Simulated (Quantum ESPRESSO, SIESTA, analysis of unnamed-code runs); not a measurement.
# MgF2 (P4_2/mnm):V_Mg, a ladder of methods on one cell (SIESTA), part 2 of 3

Question: at which Fermi levels does V_Mg in MgF2 (P4_2/mnm) change its charge, and how much of the answer depends on the basis and the k-points? The model is a cell of 72 host atoms with 1 Mg taken out.

SIESTA 5.4.2; SIESTA numerical-orbital DFT, PBEsol, DZP basis, PseudoDojo 0.4.1 potentials converted to PSML; charged supercells in a uniform background, point-charge correction with alignment at far sites.

So far. Step 2 (Band edges): The gap at this level is 6.66 eV.

### Step 3. Relaxing each charge state

Level of this step: SIESTA numerical-orbital DFT, PBEsol, DZP basis, PseudoDojo 0.4.1 potentials converted to PSML; relaxation of all atoms of a defect supercell (SIESTA).

Each state starts from the atoms near the defect displaced at random, so that no symmetry of the ideal site is imposed. An odd electron count needs spin polarisation, and the total moment is held fixed to keep the state apart from its neighbours in spin. Basis functions without a nucleus stand at the vacant site, for electrons that may collect there. Charge 0 is shown in full.

File defect.fdf:

```
SystemName                      Mg23F48
SystemLabel                     defect
NumberOfSpecies                 3
NumberOfAtoms                   72
%block ChemicalSpeciesLabel
  1   12 Mg
  2    9 F
  3  -12 Mg_ghost
%endblock ChemicalSpeciesLabel
LatticeConstant                 1.0 Ang
%block LatticeVectors
     9.236844000     0.000000000     0.000000000
     0.000000000     9.236844000     0.000000000
     0.000000000     0.000000000     9.294456000
%endblock LatticeVectors
AtomicCoordinatesFormat         Fractional
%block AtomicCoordinatesAndAtomicSpecies
     0.250000000     0.250000000     0.166666667  1
     0.000000000     0.000000000     0.000000000  1
     0.352512807     0.345049707     0.000094071  2
     0.402068390     0.097931610     0.166666667  2
     0.152068390     0.152068390     0.000000000  2
     0.097931610     0.402068390     0.166666667  2
     0.254734497     0.248250158     0.498056542  1
     0.000000000     0.000000000     0.333333333  1
     0.352771792     0.346282186     0.335098201  2
     0.398919021     0.097541181     0.495641896  2
     0.152068390     0.152068390     0.333333333  2
     0.099228509     0.397279350     0.497848968  2
     0.247284463     0.249811319     0.828683451  1
     0.000000000     0.000000000     0.666666667  1
     0.346122336     0.343637505     0.663928947  2
     0.404582077     0.101739409     0.830438701  2
     0.152068390     0.152068390     0.666666667  2
     0.098185707     0.397962711     0.829836545  2
     0.250000000     0.750000000     0.166666667  1
     0.000000000     0.500000000     0.000000000  1
     0.347931610     0.847931610     0.000000000  2
     0.402068390     0.597931610     0.166666667  2
     0.152068390     0.652068390     0.000000000  2
     0.097931610     0.902068390     0.166666667  2
     0.245755312     0.749446946     0.496707163  1
     0.000000000     0.500000000     0.333333333  1
     0.347931610     0.847931610     0.333333333  2
     0.402140323     0.597222915     0.505332768  2
     0.152068390     0.652068390     0.333333333  2
     0.097931610     0.902068390     0.500000000  2
     0.251529646     0.750122939     0.828174482  1
     0.000000000     0.500000000     0.666666667  1
     0.346949017     0.843057576     0.668793495  2
     0.406078743     0.594888488     0.831356148  2
     0.154186669     0.656650660     0.664724960  2
     0.097931610     0.902068390     0.833333333  2
     0.750000000     0.250000000     0.166666667  1
     0.500000000     0.000000000     0.000000000  1
     0.847931610     0.347931610     0.000000000  2
     0.902068390     0.097931610     0.166666667  2
     0.652068390     0.152068390     0.000000000  2
     0.597931610     0.402068390     0.166666667  2
     0.748594466     0.253628164     0.503739996  1
     0.500000000     0.000000000     0.333333333  1
     0.847931610     0.347931610     0.333333333  2
     0.902068390     0.097931610     0.500000000  2
     0.652068390     0.152068390     0.333333333  2
     0.594854300     0.399424284     0.503561162  2
     0.753165834     0.252670131     0.836797355  1
     0.500000000     0.000000000     0.666666667  1
     0.852054437     0.345341804     0.664315555  2
     0.902068390     0.097931610     0.833333333  2
     0.657333750     0.151463901     0.667760877  2
     0.592625826     0.402731546     0.832495598  2
     0.750000000     0.750000000     0.166666667  1
     0.503621298     0.496035690     0.000682872  1
     0.847931610     0.847931610     0.000000000  2
     0.902068390     0.597931610     0.166666667  2
     0.647587631     0.653220892    -0.002792606  2
     0.597931610     0.902068390     0.166666667  2
     0.748719214     0.749394351     0.505192028  1
     0.499565267     0.505393514     0.333183563  1
     0.847931610     0.847931610     0.333333333  2
     0.905981125     0.601501276     0.498889038  2
     0.654193603     0.652079815     0.328385735  2
     0.597243262     0.897500770     0.497195310  2
     0.746270382     0.746100575     0.832904578  1
     0.847931610     0.847931610     0.666666667  2
     0.899558039     0.594543978     0.836706962  2
     0.653277268     0.656409906     0.663686662  2
     0.599617257     0.905749543     0.836904029  2
     0.500000000     0.500000000     0.666666667  3
%endblock AtomicCoordinatesAndAtomicSpecies
%block kgrid.MonkhorstPack
    1   0   0  0.25
    0   1   0  0.25
    0   0   1  0.25
%endblock kgrid.MonkhorstPack
XC.Functional                   GGA
XC.Authors                      PBEsol
PAO.BasisSize                   DZP
PAO.EnergyShift                 0.005 Ry
Mesh.Cutoff                     300 Ry
Spin                            polarized
%block DM.InitSpin
    15   0.400
    28   0.400
    48   0.400
    54   0.400
    70   0.400
%endblock DM.InitSpin
Spin.Fix                        true
Spin.Total                      2.0
OccupationFunction              FD
ElectronicTemperature           0.01 eV
MaxSCFIterations                150
SCF.MustConverge                true
SCF.Mixer.Method                Pulay
SCF.Mixer.Weight                0.1
SCF.Mixer.History               10
SCF.DM.Tolerance                3.0e-4
SCF.H.Tolerance                 3.0e-3 eV
WriteForces                     true
Charge.Mulliken                 end
SaveRho                         true
SaveElectrostaticPotential      true
Charge.Hirshfeld                end
Charge.Voronoi                  end
MD.TypeOfRun                    Broyden
MD.Steps                        90
MD.MaxForceTol                  0.04 eV/Ang
MD.MaxDispl                     0.15 Ang
WriteCoorStep                   true
AtomCoorFormatOut               Fractional
%block Geometry.Constraints
  atom [72]
%endblock Geometry.Constraints
```

Run with:

```bash
$ OMP_NUM_THREADS=1 siesta defect.fdf > defect.out
```

The program printed:

```text
Version         : 5.4.2

                           ***********************
                           *  WELCOME TO SIESTA  *
                           ***********************

[...]
reinit: Reading from file defect.fdf

reinit: -----------------------------------------------------------------------
reinit: System Name: Mg23F48
reinit: -----------------------------------------------------------------------
reinit: System Label: defect
reinit: -----------------------------------------------------------------------

[...]
initatom: Reading input for the pseudopotentials and atomic orbitals ----------
Species number:   1 Atomic number:   12 Label: Mg
Species number:   2 Atomic number:    9 Label: F
Species number:   3 Atomic number:  -12 Label: Mg_ghost (floating PAOs)

[... pseudopotential checks and orbital generation ...]

prinput: Basis input

PAO.BasisType split

%block ChemicalSpeciesLabel
    1   12 Mg                      # Species index, atomic number, species label
    2    9 F                       # Species index, atomic number, species label
    3  -12 Mg_ghost                # Species index, atomic number, species label
%endblock ChemicalSpeciesLabel

%block PAO.Basis                 # Define Basis set
# WARNING: This information might be incomplete!
Mg                    4                    # Species label, number of l-shells
 n=2   0   1                         # n, l, Nzeta
   2.491
   1.000
 n=3   0   2                         # n, l, Nzeta
   7.764      5.512
   1.000      1.000
 n=2   1   1                         # n, l, Nzeta
   2.793
   1.000
 n=3   1   1                         # n, l, Nzeta
   7.764
   1.000
F                     2                    # Species label, number of l-shells
 n=2   0   2                         # n, l, Nzeta
   3.462      2.100
   1.000      1.000
 n=2   1   2 P   1                   # n, l, Nzeta, Polarization, NzetaPol
   4.300      2.583
   1.000      1.000
Mg_ghost              4                    # Species label, number of l-shells
 n=2   0   1                         # n, l, Nzeta
   2.491
   1.000
 n=3   0   2                         # n, l, Nzeta
   7.764      5.512
   1.000      1.000
 n=2   1   1                         # n, l, Nzeta
   2.793
   1.000
 n=3   1   1                         # n, l, Nzeta
   7.764
   1.000
%endblock PAO.Basis

prinput: ----------------------------------------------------------------------

coor:   Atomic-coordinates input format  =     Fractional

[...]
siesta: System type = bulk

initatomlists: Number of atoms, orbitals, and projectors:     72   840   808

[... echo of the settings ...]

siesta: k-grid: Number of k-points = 1
siesta: k-points from Monkhorst-Pack grid
siesta: k-cutoff (effective) =     4.618 Ang
siesta: k-point supercell and displacements
siesta: k-grid:     1     0     0      0.250
siesta: k-grid:     0     1     0      0.250
siesta: k-grid:     0     0     1      0.250

diag: Algorithm                                     = D&C
diag: Absolute tolerance                            =  0.100E-15
diag: Orthogonalization factor                      =  0.100E-05

superc: Internal auxiliary supercell:     3 x     3 x     3  =      27
superc: Number of atoms, orbitals, and projectors:   1944  22680  21816

siesta: Constraint (1): pos
  [ 72 ]

                     ====================================
                        Begin Broyden opt. move =      0
                     ====================================

[...]
superc: Internal auxiliary supercell:     3 x     3 x     3  =      27
superc: Number of atoms, orbitals, and projectors:   1944  22680  21816

outcell: Unit cell vectors (Ang):
        9.236844    0.000000    0.000000
        0.000000    9.236844    0.000000
        0.000000    0.000000    9.294456

outcell: Cell vector modules (Ang)   :    9.236844    9.236844    9.294456
outcell: Cell angles (23,13,12) (deg):     90.0000     90.0000     90.0000
outcell: Cell volume (Ang**3)        :    792.9964
[...]
Initializing Density Matrix...

[...]
DM filled with atomic data (user-defined):

InitMesh: MESH = 100 x 100 x 100 = 1000000
InitMesh: Mesh cutoff (required, used) =   300.000   319.929 Ry

[...]
iscf     Eharris(eV)        E_KS(eV)     FreeEng(eV)     dDmax     Ef_up Ef_dn(eV) dHmax(eV)
   scf:    1   -69231.516567   -69272.675246   -69272.689158  0.825879 -2.568554-10.483325  8.998629
[...]
scf:    2   -69259.570141   -69274.801405   -69274.801930  0.390030 -2.465349-10.037970 12.690988
[...]
scf:    3   -69275.562350   -69282.482487   -69282.488600  0.406698 -2.422044-10.096643  7.962470
[...]
scf:    4   -69257.820839   -69278.450772   -69278.451493  0.445745 -2.331922 -9.801929 20.290887
[...]
scf:    5   -69266.868171   -69284.531302   -69284.532923  0.517974 -2.149301 -9.230295 19.056467
[...]
scf:    6   -69282.858902   -69290.745160   -69290.752806  0.462564 -2.095280 -9.112053  7.368274
[...]
scf:    7   -69292.327628   -69292.042782   -69292.051994  0.127215 -2.087527 -9.105783  6.712231
[...]
scf:    8   -69292.338401   -69292.196339   -69292.205780  0.014244 -2.090408 -9.106688  6.572225
[...]
scf:    9   -69254.880559   -69282.940725   -69282.941452  0.555567 -2.095948 -8.651169 22.386961
[...]
scf:    9   -69294.442993   -69294.443047   -69294.449874  0.000634 -1.994762 -9.061721  0.037987
[...]
scf:   10   -69294.443169   -69294.443130   -69294.449947  0.000849 -1.994550 -9.061634  0.009643
[...]
scf:   11   -69294.443146   -69294.443139   -69294.449952  0.000247 -1.994067 -9.061537  0.003654
[...]
scf:   12   -69294.443140   -69294.443140   -69294.449952  0.000089 -1.994029 -9.061555  0.001719
     spin moment: {S} , |S| = {        0.0        0.0    2.00000 }     2.00000

SCF Convergence by DM+H criterion
[...]
SCF cycle converged after 12 iterations

[...]
siesta: E_KS(eV) =           -69294.4431

siesta: Atomic forces (eV/Ang):
     1   -0.005116    0.000225    0.006317
     2    0.007580    0.001902   -0.010506
     3   -0.004536    0.001655    0.021071
     4    0.005215    0.012030    0.002002
     5   -0.003209    0.004707   -0.001113
     6    0.004406   -0.001661    0.004488
     7    0.003994    0.008280    0.001335
     8   -0.001658    0.005041    0.009219
     9    0.002346    0.007813   -0.007982
    10    0.013017    0.014814   -0.009204
[...]
68    0.002951    0.000518    0.003223
    69   -0.003236    0.000688    0.010076
    70   -0.000562    0.001497    0.000064
    71   -0.017551   -0.016803    0.005123
    72   -0.000423   -0.000248   -0.000336
   Tot   -0.042931    0.072904    0.043401
   Max    0.030818
   Res    0.009940    sqrt( Sum f_i^2 / 3N )
   Max    0.030818    constrained

Stress tensor Voigt[x,y,z,yz,xz,xy] (kbar):       -3.72       -3.81       -2.02       -0.33       -0.27        3.77
[...]
outcoor: Relaxed atomic coordinates (fractional):
    0.24981128    0.24944804    0.16662953   1       1  Mg
   -0.00002221   -0.00010959    0.00005157   1       2  Mg
    0.34776853    0.34676969    0.00111255   2       3  F
    0.40189461    0.09708302    0.16625022   2       4  F
    0.15240822    0.15182215   -0.00054888   2       5  F
    0.09796815    0.40210035    0.16616844   2       6  F
    0.25098268    0.25068124    0.49973466   1       7  Mg
    0.00010521   -0.00032844    0.33231484   1       8  Mg
    0.34752168    0.34662353    0.33209011   2       9  F
    0.40239613    0.09780930    0.50004459   2      10  F
    0.15197570    0.15179872    0.33300670   2      11  F
    0.09848699    0.40242364    0.49999521   2      12  F
    0.25162186    0.25112986    0.83263157   1      13  Mg
    0.00008160   -0.00013655    0.66693226   1      14  Mg
    0.34835874    0.34814504    0.66596799   2      15  F
    0.40268727    0.09798953    0.83261009   2      16  F
[...]
0.25119431    0.74877604    0.16627254   1      19  Mg
   -0.00006685    0.49981502   -0.00042415   1      20  Mg
[...]
0.24856096    0.75135565    0.50087555   1      25  Mg
    0.00037094    0.50012712    0.33267208   1      26  Mg
[...]
0.75032146    0.75002651    0.16668370   1      55  Mg
    0.50013546    0.49992294   -0.00068651   1      56  Mg
[...]
0.74922900    0.74889154    0.49989324   1      61  Mg
    0.49993849    0.49952812    0.33670873   1      62  Mg
[...]
0.59786676    0.90164706    0.49965169   2      66  F
    0.74859127    0.74824779    0.83278365   1      67  Mg
    0.84814721    0.84789246    0.66660688   2      68  F
    0.90115835    0.59667081    0.83264819   2      69  F
    0.65174512    0.65150828    0.66606607   2      70  F
    0.59797891    0.90173145    0.83282759   2      71  F
    0.50000000    0.50000000    0.66666667   3      72  Mg_ghost

[...]
siesta: Final energy (eV):
siesta:  Band Struct. =  -16182.462669
siesta:       Kinetic =   42430.078432
siesta:       Hartree =   22723.218816
[...]
siesta:         Exch. =  -11269.250487
siesta:         Corr. =    -751.137773
[...]
siesta:   Exch.-corr. =  -12020.388260
siesta:  Ion-electron =  -89582.595360
siesta:       Ion-ion =  -32844.756769
[...]
siesta:         Total =  -69294.443140
siesta:      Fermi_up =      -1.994029
siesta:      Fermi_dn =      -9.061555

siesta: Stress tensor (static) (eV/Ang**3):
siesta:    -0.002322    0.002356   -0.000171
siesta:     0.002356   -0.002377   -0.000205
siesta:    -0.000171   -0.000205   -0.001264

siesta: Cell volume =        792.996360 Ang**3

siesta: Pressure (static):
siesta:                Solid            Molecule  Units
siesta:           0.00002165          0.00001793  Ry/Bohr**3
siesta:           0.00198768          0.00164645  eV/Ang**3
siesta:           3.18461164          2.63790482  kBar

[...]
mulliken: Qtot =      284.000

[...]
mulliken: Qtot =      282.000

Mulliken Atomic Populations:
Atom #   charge [q] valence [e]      Sz [e]  Species
     1     1.198163    8.801837   -0.000306  Mg
     2     1.196924    8.803076   -0.000391  Mg
     3    -0.588057    7.588057    0.021522  F
     4    -0.595572    7.595572    0.007265  F
     5    -0.595433    7.595433    0.002788  F
     6    -0.595051    7.595051    0.007157  F
     7     1.185774    8.814226   -0.005410  Mg
     8     1.197527    8.802473   -0.000371  Mg
     9    -0.592355    7.592355    0.015488  F
    10    -0.591244    7.591244    0.012985  F
    11    -0.597578    7.597578    0.001693  F
    12    -0.591098    7.591098    0.013160  F
    13     1.187364    8.812636   -0.005499  Mg
    14     1.199792    8.800208   -0.000263  Mg
    15    -0.363170    7.363170    0.291614  F
    16    -0.591980    7.591980    0.013461  F
[...]
19     1.193047    8.806953   -0.000866  Mg
    20     1.197367    8.802633   -0.000904  Mg
[...]
25     1.203654    8.796346   -0.003476  Mg
    26     1.197683    8.802317   -0.000851  Mg
[...]
55     1.198230    8.801770   -0.000294  Mg
    56     1.188980    8.811020   -0.006486  Mg
[...]
61     1.187851    8.812149   -0.005427  Mg
    62     1.187975    8.812025   -0.006417  Mg
[...]
66    -0.590834    7.590834    0.013908  F
    67     1.186779    8.813221   -0.005317  Mg
    68    -0.592122    7.592122    0.006590  F
    69    -0.592726    7.592726    0.012527  F
    70    -0.365228    7.365228    0.288095  F
    71    -0.592460    7.592460    0.012537  F
    72     9.794704    0.205296   -0.015326  Mg_ghost
 Total    10.000000                2.000000

[...]
Job completed
```

The steps and moves of this run count from the displaced start.

The steps of the relaxation:

| step | energy less that of the first step (eV) | largest force (eV/Å) |
| --- | --- | --- |
| 0 | 0.0000 | 0.9122 |
| 1 | -0.1895 | 0.6574 |
| 2 | -0.3856 | 0.4229 |
| 3 | -0.4359 | 0.3188 |
| 4 | -0.4758 | 0.2443 |
| 5 | -0.5188 | 0.1532 |
| 6 | -0.5337 | 0.1105 |
| 7 | -0.5473 | 0.0662 |
| 8 | -0.5542 | 0.0468 |
| 9 | -0.5587 | 0.0409 |

The atoms that moved most (Å):

| atom | dx | dy | dz | length |
| --- | --- | --- | --- | --- |
| F28 | -0.051 | 0.058 | -0.173 | 0.190 |
| F34 | -0.093 | 0.065 | 0.150 | 0.188 |
| F54 | 0.091 | -0.064 | 0.139 | 0.178 |
| F48 | 0.078 | -0.033 | -0.149 | 0.172 |
| F33 | -0.017 | 0.080 | -0.026 | 0.085 |
| Mg49 | -0.015 | -0.037 | -0.052 | 0.065 |
| Mg43 | 0.029 | -0.051 | -0.024 | 0.063 |
| Mg62 | 0.004 | -0.055 | 0.032 | 0.063 |

The atoms nearest to the centre after the run:

| atom | distance (Å) |
| --- | --- |
| F70 | 1.981 |
| F15 | 1.982 |
| F48 | 2.146 |
| F28 | 2.150 |
| F34 | 2.154 |
| F54 | 2.155 |
| Mg62 | 3.067 |
| Mg56 | 3.092 |

Energies on the run's own zero. States near gap, by row:

| spin | k | band | energy (eV) | filled by count |
| --- | --- | --- | --- | --- |
| up | 0 | 280 | -9.42 | 1 |
| up | 0 | 281 | -9.414 | 1 |
| up | 0 | 282 | -9.389 | 1 |
| up | 0 | 283 | -9.38 | 1 |
| up | 0 | 284 | -9.219 | 1 |
| up | 0 | 285 | -1.696 | 0 |
| up | 0 | 286 | -0.4826 | 0 |
| up | 0 | 287 | -0.4153 | 0 |
| up | 0 | 288 | -0.3087 | 0 |
| down | 0 | 278 | -9.205 | 1 |
| down | 0 | 279 | -9.156 | 1 |
| down | 0 | 280 | -9.132 | 1 |
| down | 0 | 281 | -9.106 | 1 |
| down | 0 | 282 | -9.085 | 1 |
| down | 0 | 283 | -9.039 | 0 |
| down | 0 | 284 | -8.985 | 0 |
| down | 0 | 285 | -1.684 | 0 |
| down | 0 | 286 | -0.4638 | 0 |

The states that were run, at one point at (¼, ¼, ¼), on 1 MPI rank of Arm Neoverse V1, shared host:

| charge | moment (μB) | outcome | structures computed | largest displacement of a host atom from its site (Å) | lowest empty less highest filled level (eV) |
| --- | --- | --- | --- | --- | --- |
| −2 | 0 | converged | 13 | 0.26 | 6.44 |
| 0 | 0 | converged | 10 | 0.15 | 0.02 |
| 0 | 2 | converged | 10 | 0.15 | 0.05 |
| −1 | 1 | converged | 11 | 0.18 | 0.02 |
| +1 | 1 | converged | 10 | 0.15 | -0.01 |
| +1 | 3 | converged | 10 | 0.14 | 0.00 |

At charge 0 (moment 0 μB), −1, +1 (moment 1 μB) and +1 (moment 3 μB) filled and empty levels, counted over both spins and all k-points, touch or overlap: the last carrier shares a level or a band, or the held moment keeps an electron of one spin above an empty level of the other.

Against the host's sites the lattice moves most at charge −2 (0.26 Å); the smallest move among the states is 0.14 Å.

(Continued in part 3 of 3.)

[Logs are printed without paths, hosts, clocks, repeated set-up lines and the standing remarks that a program may print on its own settings, such as how far it seeks lower states.]

[Hosts, paths, dates, database ids (printed as entryN), source tags and the programs' standing remarks are cut or masked in the printed files.]

[For some hosts the program warned that the k-mesh of the response run may be too coarse for force constants and the static dielectric constant; such warnings are not shown here.]

[Charge tables in the logs are Mulliken or Hirshfeld populations, whose sizes and signs can differ; where basis functions stand at a vacancy, SIESTA counts their charge against the missing atom's valence.]

[In relaxation paths of CP2K, step 0 can be the structure after the first move, since the trajectory file begins there, and the last row can be the final structure solved once more.]

[This study's Quantum ESPRESSO runs used version 7.5.]
